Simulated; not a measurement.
## What other settings do to the phonons of Be2C (Fm-3m)

Wanted: the effect of changed and faulty phonon settings on Be2C (Fm-3m).

Main program and level: unnamed code; DFT LDA, scalar-relativistic, plane waves, PAW; PAW set soft_1.

The database entry behind the starting cell differs from later determinations by our own check (0.1 to 0.3 % short, probably kX units), so it need not match the best structure at ambient conditions.

**1. The structure**

The structure is cubic, space group Fm-3m (No. 225). The conventional cell has a = 4.268 Å, b = 4.268 Å, c = 4.268 Å, α = 90.00°, β = 90.00°, γ = 90.00°. Nearest to Be lie 4 C at 1.85 Å. C has 8 Be at 1.85 Å nearest. Farther neighbours are not listed.

As a file:

```cif
data_structure
_symmetry_space_group_name_H-M 'P 1'
_symmetry_Int_Tables_number 1
_cell_length_a 3.0177
_cell_length_b 3.0177
_cell_length_c 3.0177
_cell_angle_alpha 60.000
_cell_angle_beta 60.000
_cell_angle_gamma 60.000
_cell_volume 19.43
loop_
_atom_site_label
_atom_site_type_symbol
_atom_site_fract_x
_atom_site_fract_y
_atom_site_fract_z
_atom_site_occupancy
Be1 Be 0.25000 0.25000 0.25000 1
Be2 Be 0.75000 0.75000 0.75000 1
C3 C 0.00000 0.00000 0.00000 1
```

**2. Zone-centre response**

The cell comes from relaxations at this level that are not shown. The zone centre comes first: it holds the modes that light can see, as far as symmetry allows. The response to a homogeneous field gives the Born charges and the dielectric tensor, and its change with displacement the Raman tensors.

input.yaml reads:

```yaml
crystal:
  lattice:
    - [0.0, 2.1338466419, 2.1338466419]
    - [2.1338466419, 0.0, 2.1338466419]
    - [2.1338466419, 2.1338466419, 0.0]
  atoms:
    - { symbol: Be, position: [0.25, 0.25, 0.25] }
    - { symbol: Be, position: [0.75, 0.75, 0.75] }
    - { symbol: C, position: [0.0, 0.0, 0.0] }
kpoints:
  mp_grid: { grid: [12, 12, 12] }
hamiltonian:
  xc: lda
  pseudopotentials: { kind: paw, paw: { folder: soft_1 }, xc_functional: pbe }
scf:
  occupations: { method: fixed }
output:
  eigenvalues: true
phonons:
  method: dfpt
  dielectric: true
  rigid_motions: translations
  raman: true
```

Command:

```sh
dft run input.yaml --threads 4 --pin off --max-ram 10240MiB --backend cpu --events-out ev --progress --plain --runs-dir out
```

Numbers of over 12 decimals in the logs are rounded to 6 here.

Log:

```text
Engine: dft, x86_64-unknown-linux-gnu
Pseudopotentials: kind: paw
Pseudopotential: Be, paw, valence charge 2, recommended cutoff 420 eV (normal), soft_1/Be.paw
Pseudopotential: C, paw, valence charge 4, recommended cutoff 420 eV (normal), soft_1/C.paw
Functional definition: SPW92
  exchange = slater_x
  correlation = pw_c
Crystal: 3 atoms, lattice volume = 19.432 Å³
Basis set: ecut = 420 eV, 339 PW (Γ), exchange–correlation on 48×48×48 points (8 copies of the dense FFT grid, shifted against one another)
Bands: 8, of which v1, the nominal top of the filled ones, is band 4 counted from 1 (3 counted from 0)
Symmetry: 48 space group operations
k-points: 280 of 1728 (irreducible under 4 space group operations, time reversal used)
Non-local potential: Be, projectors of the file, l = 0: 2, l = 1: 2, l = 2: 1
Non-local potential: C, projectors of the file, l = 0: 2, l = 1: 2, l = 2: 1
PAW form: soft (Blöchl's): semilocal exchange-correlation on the pseudo side does not see the compensation charge
PAW frozen core: Be, regenerated for the run's functional, and the local potential with it (the file was generated under x = pbe(κ = 0.804, μ = 0.219515), c = pbe(β = 0.066725))
PAW frozen core: C, regenerated for the run's functional, and the local potential with it (the file was generated under x = pbe(κ = 0.804, μ = 0.219515), c = pbe(β = 0.066725))
PAW one-centre angular grid: Be, 110 points (default); XC on 64 Gauss nodes
PAW one-centre angular grid: C, 110 points (default); XC on 64 Gauss nodes
Initial density: superposition of atomic densities (chi_scale 0.1, normalization cell, long waves kept (reshape's long-wave potential 0.00 eV rms))
Initial wavefunctions: pseudopotential atomic-orbital guess
Functional: x = slater, c = lda
SCF iter   1: F=—  HF=-421.127061 eV  |F-HF|=—  |Δ(HF+E_count)|=         —  Δρ=9.77e-2  dr2=2.42e0  ethr=3.10e-3  ⟨swp⟩=4.8  Hψ=14975  notcnv=0  defer=180
preconditioner: auto → none  [insulator: Δε(μ)=2.565 eV  Ē_g=14.707 eV  n_scr=0 (ndim 8)  ℏωp=23.8 eV  f_vac=0.000  ε∞_Penn≈3.6]
SCF iter   2: F=—  HF=-420.410549 eV  |F-HF|=—  |Δ(HF+E_count)|=   7.17e-1  Δρ=3.66e-2  dr2=1.86e-1  ethr=3.10e-3  ⟨swp⟩=2.0  Hψ=6541  notcnv=0  defer=122
SCF iter   3: F=—  HF=-420.365271 eV  |F-HF|=—  |Δ(HF+E_count)|=   4.53e-2  Δρ=1.29e-2  dr2=2.52e-2  ethr=2.32e-3  ⟨swp⟩=2.7  Hψ=3684  notcnv=0  defer=539
SCF iter   4: F=—  HF=-420.362092 eV  |F-HF|=—  |Δ(HF+E_count)|=   3.18e-3  Δρ=1.51e-3  dr2=3.78e-4  ethr=3.15e-4  ⟨swp⟩=2.0  Hψ=2627  notcnv=0  defer=519
SCF iter   5: F=—  HF=-420.362093 eV  |F-HF|=—  |Δ(HF+E_count)|=   8.09e-7  Δρ=1.30e-4  dr2=2.45e-6  ethr=4.72e-6  ⟨swp⟩=1.2  Hψ=2411  notcnv=0  defer=478
SCF iter   6: F=—  HF=-420.362094 eV  |F-HF|=—  |Δ(HF+E_count)|=   1.03e-6  Δρ=8.29e-6  dr2=6.50e-9  ethr=3.07e-8  ⟨swp⟩=2.1  Hψ=3179  notcnv=0
SCF iter   7: F=—  HF=-420.362094 eV  |F-HF|=—  |Δ(HF+E_count)|=   4.04e-8  Δρ=6.46e-7  dr2=3.76e-11  ethr=1.25e-12  ⟨swp⟩=4.9  Hψ=11438  notcnv=0
SCF iter   8: F=-420.362094 eV  HF=-420.362094 eV  |F-HF|=1.71e-13  |Δ(HF+E_count)|=  9.32e-12  Δρ=6.78e-8  dr2=2.44e-13  ethr=1.00e-12  ⟨swp⟩=3.5  Hψ=8727  notcnv=0
SCF 1 converged in 8 iterations: F = -420.362094 eV  dr2 = 2.44e-13
  greatest PAW one-centre occupation: 0.621 electrons in one spin orbital (limit 2), on the C atom at site 2 (counted from 0), in its partial waves of l = 0
NSCF: frozen V_eff on 1 k-points
DFPT response loops at Γ: preconditioner auto → none (the input reference at scf.mixing.eps_inf says where Resta's filter doesn't serve); β = 0.50; Broyden in place of MSR1
── the response to a field inside a basis, on 12×12×12 k-points: an SCF that follows is theirs, and a resumed run solves both again ──
Bands: 5, of which v1, the nominal top of the filled ones, is band 4 counted from 1 (3 counted from 0)
k-points: 182
Initial density: handed on by an earlier stage of this run
Initial wavefunctions: pseudopotential atomic-orbital guess (no wavefunctions were taken with the density)
Eigensolver: Dense (182 Hₖ)
SCF iter   1: F=—  HF=-420.363067 eV  |F-HF|=—  |Δ(HF+E_count)|=         —  Δρ=2.62e-4  dr2=1.77e-6  ethr=1.00e-1
preconditioner: auto → none  [insulator: Δε(μ)=1.388 eV  Ē_g=11.140 eV  n_scr=0 (ndim 8)  ℏωp=23.8 eV  f_vac=0.000  ε∞_Penn≈5.6]
SCF iter   2: F=—  HF=-420.363068 eV  |F-HF|=—  |Δ(HF+E_count)|=   9.78e-7  Δρ=1.31e-4  dr2=4.38e-7  ethr=2.21e-8
SCF iter   3: F=—  HF=-420.363068 eV  |F-HF|=—  |Δ(HF+E_count)|=   4.06e-7  Δρ=3.08e-5  dr2=1.00e-7  ethr=5.47e-9
SCF iter   4: F=—  HF=-420.363068 eV  |F-HF|=—  |Δ(HF+E_count)|=   1.77e-8  Δρ=1.69e-6  dr2=2.08e-10  ethr=1.26e-9
SCF iter   5: F=-420.363068 eV  HF=-420.363068 eV  |F-HF|=1.14e-13  |Δ(HF+E_count)|=  1.24e-11  Δρ=3.86e-8  dr2=1.23e-13  ethr=2.60e-12
SCF 1 converged in 5 iterations: F = -420.363068 eV  dr2 = 1.23e-13
DFPT response loops at Γ: mixed as the last ones told, above
DFPT response loops at Γ: mixed as the last ones told, above
SCF converged after 8 iterations
Free energy (F): -420.362094 eV
Harris-Foulkes:  -420.362094 eV  (|F-HF|=1.71e-13)
Internal energy: -420.362094 eV  (E = F + TS)
E sigma→0 (E₀):  -420.362094 eV
Fermi energy:    9.864819 eV
--- Per-component energies (eV) ---
  E_band       = 26.536008
  E_kinetic    = 136.262811
  E_local      = -80.095180  (includes V_loc(G=0)·N_el)
  E_nonlocal   = 31.990541
  E_hartree    = 26.550228
  E_xc         = -89.686978
  E_vxc        = -102.588498  (∫ρ·V_xc dr)
  E_paw        = -201.868708  (= ΣΔE_a)
  E_vpaw       = -12.134133  (= ΣTr[D̂ρ^β])
  E_aug_tail   = 0.000013  (compensation charges beyond the density's cutoff)
  E_ewald      = -243.638228
  E_core_change = 0.123407  (= ΣΔE_core)
  E_smearing   = -0.000000  (= −TS)
  E_closure    = 0.000000  (closes the sum)
  Σ components = -420.362094   (vs F -420.362094, Δ=0.00e0)
--- Band table (eV; the first three rows and the last of 280) ---
  k-point 0: bands = ["-5.3137", "9.8648", "9.8648", "9.8648", "13.9771", "13.9771", "13.9771", "17.1963"]
  k-point 1: bands = ["-5.2013", "8.8601", "9.6306", "9.6306", "14.3132", "14.3132", "14.6791", "17.4051"]
  k-point 2: bands = ["-4.8661", "6.9430", "9.1357", "9.1357", "14.9864", "14.9864", "15.6890", "17.9925"]
  k-point 279: bands = ["-1.2472", "3.3403", "3.8449", "3.8449", "15.6646", "18.3077", "19.7238", "19.7238"]
--- Phonons (Γ-DFPT): 2 representative perturbations + reference, on 280 of 1728 k-points (Σ response iterations 7) ---
  k mesh reduced under 4 symmetry operations, with k and −k counted as one. Each operation leaves every solved perturbation unchanged. A smaller set is not considered because the run solves the response to a homogeneous field
  ASR residual: 4.026e-5 → 0.000e0 eV/Å²; symmetrization residual: 1.146e-7 eV/Å²
  ASR residual per site (eV/Å²): 1.74e-7 1.74e-7 4.03e-5
  Γ frequencies (cm⁻¹): 0.00 0.00 0.00 674.95 674.95 674.95 722.30 722.30 722.30
  ε∞ (high-frequency dielectric tensor):
        6.837398     0.000000     0.000000
        0.000000     6.837398    -0.000000
        0.000000    -0.000000     6.837398
  ε⁰ (static dielectric tensor: ions relaxed, cell fixed):
       13.964768    -0.000000    -0.000000
       -0.000000    13.964768    -0.000000
       -0.000000    -0.000000    13.964768
  ε⁰ − ε∞ (ionic part):
        7.127370    -0.000000    -0.000000
       -0.000000     7.127370    -0.000000
       -0.000000    -0.000000     7.127370
  softest optical mode at Γ: 674.95 cm⁻¹; the repairs (sum rule, projections) moved no ω² at Γ by more than (0.97 cm⁻¹)²
  Born effective charges Z* (e; rows j = field, columns β = displacement):
    site 0:
         1.52004   -0.00000    0.00000
         0.00000    1.52004    0.00000
        -0.00000   -0.00000    1.52004
    site 1:
         1.52004   -0.00000   -0.00000
         0.00000    1.52004   -0.00000
         0.00000    0.00000    1.52004
    site 2:
        -3.04008    0.00000   -0.00000
        -0.00000   -3.04008   -0.00000
        -0.00000    0.00000   -3.04008
  Z* charge neutrality: 3.316e-4 e pre-enforcement
  solved inside a basis spanned on kpoints, on 12×12×12 k-points transformed towards the longest dipole: ε∞ is read to err by 1.9e-2, Z* by 1.0e-2 e (field_mesh: kpoints solves on kpoints); Z* is corrected for what the basis lacks
  Raman tensors (in the event stream and the table raman_tensors.tsv): an entry may err by 3.3e-4 Å², one of the second-order susceptibility by 8.0e-20 pm/V (basis, points and sum rule); their sum over the sites missed zero by 1.694e-16 Å² ahead of its enforcement
  optical modes at Γ without the LO–TO term, one row a degenerate level:
      ω (cm⁻¹)  modes    IR ((D/Å)²/amu)  static Raman (Å⁴/amu)  depolarisation
        674.95      3            88.7458                 0.0000               —
        722.30      3             0.0000                 1.7784           0.750
  optical modes at Γ + LO–TO along q̂ = [1.0000, 0.0000, 0.0000]:
      ω (cm⁻¹)  modes    IR ((D/Å)²/amu)  static Raman (Å⁴/amu)  depolarisation
        674.95      2            59.1639                 0.0000               —
        722.30      3             0.0000                 1.7784           0.750
        964.58      1            29.5819                 0.0000               —
  optical modes at Γ + LO–TO along q̂ = [0.0000, 1.0000, 0.0000]:
      ω (cm⁻¹)  modes    IR ((D/Å)²/amu)  static Raman (Å⁴/amu)  depolarisation
        674.95      2            59.1639                 0.0000               —
        722.30      3             0.0000                 1.7784           0.750
        964.58      1            29.5819                 0.0000               —
  optical modes at Γ + LO–TO along q̂ = [0.0000, 0.0000, 1.0000]:
      ω (cm⁻¹)  modes    IR ((D/Å)²/amu)  static Raman (Å⁴/amu)  depolarisation
        674.95      2            59.1639                 0.0000               —
        722.30      3             0.0000                 1.7784           0.750
        964.58      1            29.5819                 0.0000               —
```

Run time: 22 s. Hardware: 4 threads of Intel Xeon Platinum 8488C (Sapphire Rapids), shared host; peak memory 0.83 GiB; 81 s of CPU time.

In the SCF lines HF is the Harris–Foulkes energy and dr2 the Hartree energy of the density residual, in eV; the loop may stop once dr2 is under the threshold and the program's other checks hold. Hψ counts applications of the Hamiltonian.

This step gave:

| Item | Value |
| --- | --- |
| gap on the k-mesh | 1.207 eV |
| volume per atom | 6.477 Å³ |
| sum-rule residual before enforcement | 4.03e-5 eV/Å² |
| miss of the charge sum rule | 3.32e-4 e |
| estimated error of the dielectric tensor | 0.01883 |
| estimated error of the Born charges | 0.01039 e |
| point group | m-3m |
| highest optical mode at the zone centre (no LO-TO term) | 722.3 cm⁻¹ |
| lowest optical zone-centre mode | 675.0 cm⁻¹ |
| mean high-frequency dielectric constant | 6.837 |
| largest Born charge (third of the trace) | -3.040 e |
| mean static dielectric constant | 13.96 |
| top of the zone-centre spectrum with the field | 964.6 cm⁻¹ |

Without the LO-TO term. Patterns of degenerate modes are one choice out of their space. Modes at Γ, with each element's share of the kinetic energy:

| mode | frequency (cm⁻¹) | symmetry | Be % | C % |
| --- | --- | --- | --- | --- |
| 1 | 0.0 | acoustic | 60 | 40 |
| 2 | 0.0 | acoustic | 60 | 40 |
| 3 | 0.0 | acoustic | 60 | 40 |
| 4 | 675.0 | T1u | 40 | 60 |
| 5 | 675.0 | T1u | 40 | 60 |
| 6 | 675.0 | T1u | 40 | 60 |
| 7 | 722.3 | T2g | 100 | 0 |
| 8 | 722.3 | T2g | 100 | 0 |
| 9 | 722.3 | T2g | 100 | 0 |

Displacements in mode 5 (675.0 cm⁻¹), the largest set to 1:
```
Be1  0.00 -0.44 -0.67
Be2  0.00 -0.44 -0.67
C3   0.00  0.67  1.00
```

Displacements in mode 8 (722.3 cm⁻¹), the largest set to 1:
```
Be1  0.00 -0.12  1.00
Be2  0.00  0.12 -1.00
C3   0.00  0.00  0.00
```

Before it was imposed, the acoustic sum rule was missed by 4.0e-5 eV/Å² and the charge sum rule by 3.3e-4 e. Small misses are needed for a sound result but don't prove that mesh and cutoff are converged. The lowest optical mode is real, 675 cm⁻¹.

**3. The dispersion**

Stability and thermal properties need the whole zone. Linear response on a 4×4×4 q mesh gives force constants as far as a supercell of that size would, and the tensors from the zone-centre run are typed in so that the long-range dipole term is interpolated apart.

input.yaml, the sections that differ from step 2:

```yaml
phonons:
  method: dfpt
  qmesh: [4, 4, 4]
  temperatures: { t_max: 1000, t_step: 50 }
  qpath:
    path:
      - [[0.0, 0.0, 0.0], [0.5, 0.0, 0.5], [0.625, 0.25, 0.625]]
      - [[0.375, 0.375, 0.75], [0.0, 0.0, 0.0], [0.5, 0.5, 0.5], [0.5, 0.25, 0.75], [0.5, 0.0, 0.5]]
    npoints: 10
  non_analytic_term:
    high_frequency_dielectric_tensor: [[6.8374, 0.0, 0.0], [0.0, 6.8374, 0.0], [0.0, 0.0, 6.8374]]
    born_effective_charges:
      - { species: Be, tensor: [[1.52, 0.0, 0.0], [0.0, 1.52, 0.0], [0.0, 0.0, 1.52]] }
      - { species: Be, tensor: [[1.52, 0.0, 0.0], [0.0, 1.52, 0.0], [0.0, 0.0, 1.52]] }
      - { species: C, tensor: [[-3.0401, 0.0, 0.0], [0.0, -3.0401, 0.0], [0.0, 0.0, -3.0401]] }
    source: "zone-centre run at this cell"
# crystal, kpoints, hamiltonian, scf, output: as in step 2
```

Log:

```text
Warning: phonons: the dynamical matrix that this run interpolates holds no multipole term above the dipole-dipole one, and a site of this crystal is no centre of inversion, so its interpolated transverse optical and acoustic branches and sound speeds can stay off near Gamma, and the density of states and the thermodynamics with them. What a run solves at a wave vector of phonons.qpoints, Gamma apart, where the deck admits one, is free of this, and under fd what a larger phonons.supercell samples
[...]
Crystal: 3 atoms, lattice volume = 19.432 Å³
Basis set: ecut = 420 eV, 339 PW (Γ), exchange–correlation on 48×48×48 points (8 copies of the dense FFT grid, shifted against one another)
Bands: 8, of which v1, the nominal top of the filled ones, is band 4 counted from 1 (3 counted from 0)
Symmetry: 48 space group operations
k-points: 72 of 1728
[...]
SCF iter   1: F=—  HF=-421.127049 eV  |F-HF|=—  |Δ(HF+E_count)|=         —  Δρ=9.77e-2  dr2=2.41e0  ethr=3.10e-3  ⟨swp⟩=4.8  Hψ=3836  notcnv=0  defer=50
[...]
SCF iter   8: F=-420.362094 eV  HF=-420.362094 eV  |F-HF|=1.14e-13  |Δ(HF+E_count)|=  4.95e-12  Δρ=7.30e-8  dr2=2.99e-13  ethr=1.00e-12  ⟨swp⟩=5.5  Hψ=2341  notcnv=0
SCF 1 converged in 8 iterations: F = -420.362094 eV  dr2 = 2.99e-13
[...]
NSCF: frozen V_eff on 72 k-points
[...]
DFPT response loops at q = (0, 0, 0) (fractional): preconditioner auto → none (the input reference at scf.mixing.eps_inf says where Resta's filter doesn't serve); β = 0.50; Broyden in place of MSR1
[...]
SCF converged after 8 iterations
Free energy (F): -420.362094 eV
[...]
Internal energy: -420.362094 eV  (E = F + TS)
E sigma→0 (E₀):  -420.362094 eV
Fermi energy:    9.864819 eV
[...]
--- Band table (eV; the first three rows and the last of 72) ---
[...]
--- Phonons (Γ-DFPT): 2 representative perturbations + reference (Σ response iterations 7) ---
  ASR residual: 4.342e-5 → 0.000e0 eV/Å²; symmetrization residual: 8.466e-8 eV/Å²
  ASR residual per site (eV/Å²): 2.62e-7 2.62e-7 4.34e-5
  Γ frequencies (cm⁻¹): 0.00 0.00 0.00 674.95 674.95 674.95 722.30 722.30 722.30
--- Phonons (arbitrary-q DFPT): 8 irreducible q on the 4×4×4 mesh ---
  q = [0.0000, 0.0000, 0.0000] (star 1, of the zone-centre solve; hermiticity 1.40e-8, symmetrization 2.94e-15): -0.00 0.00 0.00 674.95 674.95 674.95 722.30 722.30 722.30
  q = [0.0000, 0.0000, 0.2500] (star 8, 2 solved perturbations on 936 of 1728 k-point pairs; hermiticity 1.22e-8, symmetrization 9.72e-15): 304.62 304.62 449.14 671.93 671.93 694.09 694.09 722.18 946.76
[...]
q = [0.0000, 0.2500, 0.2500] (star 6, 4 solved perturbations in 1608 linear systems a pass and spin channel, the states on 510 of 1728 k-point pairs; hermiticity 9.94e-9, symmetrization 4.04e-15): 305.78 305.78 549.79 601.43 670.91 670.91 731.66 731.66 984.52
[...]
sum rule: each row above includes the acoustic sum rule's correction from the zone centre's row sums; it moved no ω² by more than (0.99 cm⁻¹)²
  mesh force constants: q→R imaginary residual 3.72e-18; ASR residual 4.342e-5 → 0.000e0 eV/Å²; symmetrization residual 1.776e-14 eV/Å²
  interpolated dispersion: 63 rows × 9 modes
  density of states and harmonic sums: on the 28×28×28 q-mesh, interpolated from the force constants of a 4×4×4 supercell (with the dipole–dipole term of supplied tensors)
  largest difference from the sums on the solved wave vectors: F 6.56e-3 eV, S 1.07e-5 and C_V 3.93e-6 eV/K
  zero-point energy: 0.357042 eV/cell   skipped modes (ω ≤ 0): 3   left out of the sums: 1.52e-5 of the cell's modes: C_V's classical limit lies that fraction below 3 k_B per atom; for a crystal, a wire or a layer, F and S can be off by more, and a phonons.interpolated_qmesh denser along its periods is the remedy for the sampling
```

Run time: 43 s. Hardware: 4 threads; peak memory 1.1 GiB; 2.6 min of CPU time.

This step gave:

```yaml
sum_rule_residual_before_enforcement: 4.34e-5 eV/Å²
lowest_frequency_on_the_path: 0 cm⁻¹
highest_frequency_on_the_path_or_at_a_solved_wavevector: 990.5 cm⁻¹
mean_frequency: 640 cm⁻¹
debye_temperature_second_moment: 1228 K
logarithmic_mean_frequency: 615 cm⁻¹
lowest_mode_on_the_q_mesh_acoustic_modes_at_gamma_apart: 304.6 cm⁻¹
zero_point_energy_per_atom: 119.0 meV
heat_capacity_at_300_k: 12.26 J/(mol atoms K)
vibrational_entropy_at_300_k: 6.049 J/(mol atoms K)
```

Frequencies (cm⁻¹) solved at each irreducible wavevector; negative means imaginary. Frequencies by wavevector, by row:

| q in reciprocal lattice units | star | mode 1 | mode 2 | mode 3 | mode 4 | mode 5 | mode 6 | mode 7 | mode 8 | mode 9 |
| --- | --- | --- | --- | --- | --- | --- | --- | --- | --- | --- |
| 0 0 0 | 1 | 0 | 0 | 0 | 675 | 675 | 675 | 722.3 | 722.3 | 722.3 |
| 0 0 0.25 | 8 | 304.6 | 304.6 | 449.1 | 671.9 | 671.9 | 694.1 | 694.1 | 722.2 | 946.8 |
| 0 0 -0.5 | 4 | 431.8 | 431.8 | 627.4 | 627.4 | 652.8 | 701.6 | 701.6 | 817.5 | 821.5 |
| 0 0.25 0.25 | 6 | 305.8 | 305.8 | 549.8 | 601.4 | 670.9 | 670.9 | 731.7 | 731.7 | 984.5 |
| 0 0.25 -0.5 | 24 | 431.1 | 473.2 | 513.7 | 623.5 | 678.3 | 735.7 | 737 | 759.7 | 912.7 |
| 0 0.25 -0.25 | 12 | 394.6 | 490.7 | 563.7 | 614.8 | 634.4 | 717.6 | 718.7 | 764.3 | 903.7 |
| 0 -0.5 -0.5 | 3 | 427.4 | 427.4 | 446.7 | 627.5 | 627.5 | 756.7 | 756.7 | 803.2 | 978.1 |
| 0.25 -0.5 -0.25 | 6 | 411.9 | 467.7 | 601.6 | 601.6 | 675 | 751 | 751 | 831.8 | 845.9 |

Symmetry leaves 8 wavevectors to solve. The lowest mode among them, the acoustic zeros apart, lies at q = (0, 0, 0.25) and is real, 305 cm⁻¹.

[end of part 1 of 3]

[Logs are printed without paths, hosts, clocks, repeated set-up lines and the standing remarks that a program may print on its own settings, such as how far it seeks lower states.]

[Hosts, paths, dates, database ids (printed as entryN), source tags and the programs' standing remarks are cut or masked in the printed files.]
